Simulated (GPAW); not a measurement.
# CaF2 (Fluorite): what the settings do to the optical spectrum

Aim: to see which settings the spectrum of CaF2 (Fluorite) depends on, and what each costs.

Main program and level: GPAW 26.7.0; DFT, PBE, plane-wave PAW (GPAW data sets), scalar-relativistic, RPA, optical limit.

Most raw output is cut from this account.

### Step 1. Set-up

Symmetry: Fm-3m, No. 225, cubic system. The conventional cell has a = 5.462 Å, b = 5.462 Å, c = 5.462 Å, α = 90.00°, β = 90.00°, γ = 90.00°. Ca has 8 F at 2.37 Å nearest. Nearest to F lie 4 Ca at 2.37 Å. Farther neighbours and most contacts between anions are not listed.

Coordinates:

```cif
data_structure
_symmetry_space_group_name_H-M 'P 1'
_symmetry_Int_Tables_number 1
_cell_length_a 3.8622
_cell_length_b 3.8622
_cell_length_c 3.8622
_cell_angle_alpha 60.000
_cell_angle_beta 60.000
_cell_angle_gamma 60.000
_cell_volume 40.74
loop_
_atom_site_label
_atom_site_type_symbol
_atom_site_fract_x
_atom_site_fract_y
_atom_site_fract_z
_atom_site_occupancy
Ca1 Ca 0.00000 0.00000 0.00000 1
F2 F 0.75000 0.75000 0.75000 1
F3 F 0.25000 0.25000 0.25000 1
```

### Step 2. Bands for the response

The response needs many more empty bands than the density does.

This step: DFT, PBE, plane-wave PAW (GPAW data sets), scalar-relativistic, bands at fixed density (GPAW 26.7.0).

nscf.py reads:

```python
from ase.dft.bandgap import bandgap
from gpaw import GPAW, FermiDirac

calc = GPAW('gs.gpw').fixed_density(kpts={'size': (10, 10, 10), 'gamma': True}, nbands=43, convergence={'bands': 37},
                                    occupations=FermiDirac(0.001), txt='nscf.txt')
print('gap (eV)', bandgap(calc, output=None)[0])
print('direct gap (eV)', bandgap(calc, direct=True, output=None)[0])
print('top band over the Fermi level (eV)', min(calc.get_eigenvalues(kpt=k)[36] for k in range(len(calc.get_ibz_k_points()))) - calc.get_fermi_level())
calc.write('full.gpw', mode='all')
```

Run with:

```sh
$ OMP_NUM_THREADS=1 python nscf.py
```

Elapsed: 62 s, on 1 thread of Arm Neoverse V1, shared host; peak memory 0.19 GiB.

This step gave:

- gap on the k-mesh: 7.278 eV
- direct gap on the mesh: 7.538 eV

### Step 3. Dielectric function, RPA

Transitions between filled and empty bands, summed over the zone, give the optical response, so mesh, band count and broadening shape it.

The induced potential is part of this response.

This step: DFT, PBE, plane-wave PAW (GPAW data sets), scalar-relativistic, RPA, optical limit (GPAW 26.7.0).

df.py reads:

```python
from gpaw.response.df import DielectricFunction

df = DielectricFunction('full.gpw', frequencies={'type': 'nonlinear', 'domega0': 0.03, 'omega2': 8},
                        ecut=70,
                        eta=0.12,
                        nbands=37,
                        txt='df.txt')
for direction in ['x']:
    df.get_dielectric_function(xc='RPA', direction=direction, filename=f'df_{direction}.csv')
```

Run with:

```sh
$ OMP_NUM_THREADS=1 python df.py
```

Run time: 11 s. Hardware: 1 thread; peak memory 0.28 GiB.

Numbers from this step:

```
electronic dielectric constant ε∞, mean over x, y and z (by symmetry where fewer were run) : 2.160
main peak of Im epsilon, first axis                                                        : 10.73 eV
```

Values under the direct gap are tails of Lorentzian lines. The Im ε, E ∥ x by photon energy; read off at these points:

```csv
photon energy (eV),"Im ε, E ∥ x"
0.00,0
0.50,8.5e-4
1.00,0.00171
1.50,0.00263
2.00,0.00362
2.50,0.00471
3.00,0.00596
3.50,0.00742
4.00,0.00917
4.50,0.0113
5.00,0.0141
5.50,0.0179
6.00,0.0233
6.50,0.0317
7.00,0.0482
7.50,0.127
8.00,0.349
8.50,0.666
9.00,0.742
9.50,1.71
10.00,3.69
10.50,4.18
10.74,4.22
11.00,3.25
11.50,2.48
12.00,2.06
12.50,1.42
13.00,0.718
13.50,0.344
```

The Im ε, E ∥ x has its highest peak at 10.7 eV. 

### Step 4. ALDA kernel with scissors of 2 eV

The adiabatic LDA kernel adds short-range exchange and correlation to the response; in crystals it binds no excitons.

This step: DFT, PBE, plane-wave PAW (GPAW data sets), scalar-relativistic, linear-response TDDFT with the ALDA kernel, optical limit (GPAW 26.7.0).

df.py, as its differences from that of step 3:

```diff
@@ -6,4 +6,5 @@
                         nbands=37,
+                        eshift=2,
                         txt='df.txt')
 for direction in ['x']:
-    df.get_dielectric_function(xc='RPA', direction=direction, filename=f'df_{direction}.csv')
+    df.get_dielectric_function(xc='ALDA', direction=direction, filename=f'df_{direction}.csv')
```

Run with:

```sh
$ OMP_NUM_THREADS=1 python df.py
```

Wall time 12 s (1 thread); peak memory 0.55 GiB.

Read-outs, printed or worked out from the files:

| Quantity | Value |
| --- | --- |
| electronic dielectric constant ε∞, mean over x, y and z (by symmetry where fewer were run) | 2.087 |
| main peak of Im epsilon, first axis | 12.44 eV |

The runs together. Table of Im ε by photon energy; read off at these points:

```csv
photon energy (eV),base run,ALDA kernel with scissors of 2 eV
0.00,0,0
0.50,8.5e-4,5.6e-4
1.00,0.00171,0.00113
1.50,0.00263,0.00173
2.00,0.00362,0.00235
2.50,0.00471,0.00302
3.00,0.00596,0.00375
3.50,0.00742,0.00457
4.00,0.00917,0.00549
4.50,0.0113,0.00655
5.00,0.0141,0.00779
5.50,0.0179,0.00928
6.00,0.0233,0.0111
6.50,0.0317,0.0134
7.00,0.0482,0.0164
7.50,0.127,0.0206
8.00,0.349,0.0265
8.50,0.666,0.0359
9.00,0.742,0.0546
9.50,1.71,0.143
10.00,3.69,0.399
10.50,4.18,0.762
10.74,4.22,0.673
11.00,3.25,0.878
11.50,2.48,1.95
12.00,2.06,4.17
12.42,1.65,4.73
12.50,1.42,4.68
13.00,0.718,3.33
13.50,0.344,2.59
```

ε∞ goes from 2.16 to 2.09 and the main peak goes from 10.7 to 12.4 eV, at about the same cost with the bands' step included (this step alone took 12 s, against 11 s). Kernel and scissors change together here, so their effects are mixed.

### Step 5. Summary of results

| Item | Value |
| --- | --- |
| electronic dielectric constant ε∞, mean over x, y and z (by symmetry where fewer were run) (RPA) | 2.16 |
| main peak of Im epsilon, first axis | 10.7 eV |

ε∞ moves in “ALDA kernel with scissors of 2 eV” (-3 %). On the mesh the gap is 7.28 eV and the least direct gap 7.54 eV, so on this mesh the band edges lie at different points. In the base spectrum excitons and phonon-assisted transitions are missing; PBE gaps are as a rule too small, which pulls the onset down and ε∞ up. The sum runs over mesh points, so small or evenly spaced maxima can still be ripples of the mesh. In this version of GPAW the matrix elements of the optical limit are incomplete, which can lower ε − 1 by up to a tenth where first-row anions or d states rule, and shift it by more in d metals.

[Machine, clock and banner lines and Python warnings are left out of the logs.]

[Logs are printed without paths, hosts, clocks, repeated set-up lines and the standing remarks that a program may print on its own settings, such as how far it seeks lower states.]

[Hosts, paths, dates, database ids (printed as entryN), source tags and the programs' standing remarks are cut or masked in the printed files.]
